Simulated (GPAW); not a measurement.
Planning a run of GPAW 26.7.0 on BAs (F-43m). The input:

```python
import json
import numpy as np
from gpaw.mpi import world
from gpaw.response.g0w0 import G0W0

gw = G0W0('full.gpw',
    filename='gw',
    kpts=[0, 5],
    bands=(2, 6),
    ecut=105,
    nbands=66,
    integrate_gamma='WS',
    ppa=True,
    xc='rALDA',
    fxc_mode='GWG')
gw.calculate()
res = {mode: {k: v for k, v in r.items() if k != 'sigma_eskwn'}
       for mode, r in gw.all_results.items()}

if world.rank == 0:
    with open('result.json', 'w') as f:
        json.dump(res, f, default=lambda x: x.tolist())
```

```sh
mpirun -n 4 gpaw python run.py
```

The stored states that it reads are on a 6×6×6 mesh. It takes space group F-43m (No. 216, cubic). The conventional cell has a = 4.777 Å, b = 4.777 Å, c = 4.777 Å, α = 90.00°, β = 90.00°, γ = 90.00°. Nearest to B lie 4 As at 2.07 Å. As has 4 B at 2.07 Å nearest. Farther neighbours are not listed.

Estimate wall time and host memory on 4 MPI ranks of Arm Neoverse V1, shared host.

It took 50 s; on shared hardware allow 25 s to 1.7 min. Peak host memory was 1.5 GiB.

The screening grows as filled bands × empty bands × pairs of k points, times the square of the screening basis for the matrix.

[Paths, hosts, dates, memory and timing lines, banners, echoed tables and standing remarks are left out of the program output.]

[Logs are printed without paths, hosts, clocks, repeated set-up lines and the standing remarks that a program may print on its own settings, such as how far it seeks lower states.]

[Runs of the session that timed out or met a known fault of the program may be left out.]

[Hosts, paths, dates, database ids (printed as entryN), source tags and the programs' standing remarks are cut or masked in the printed files.]
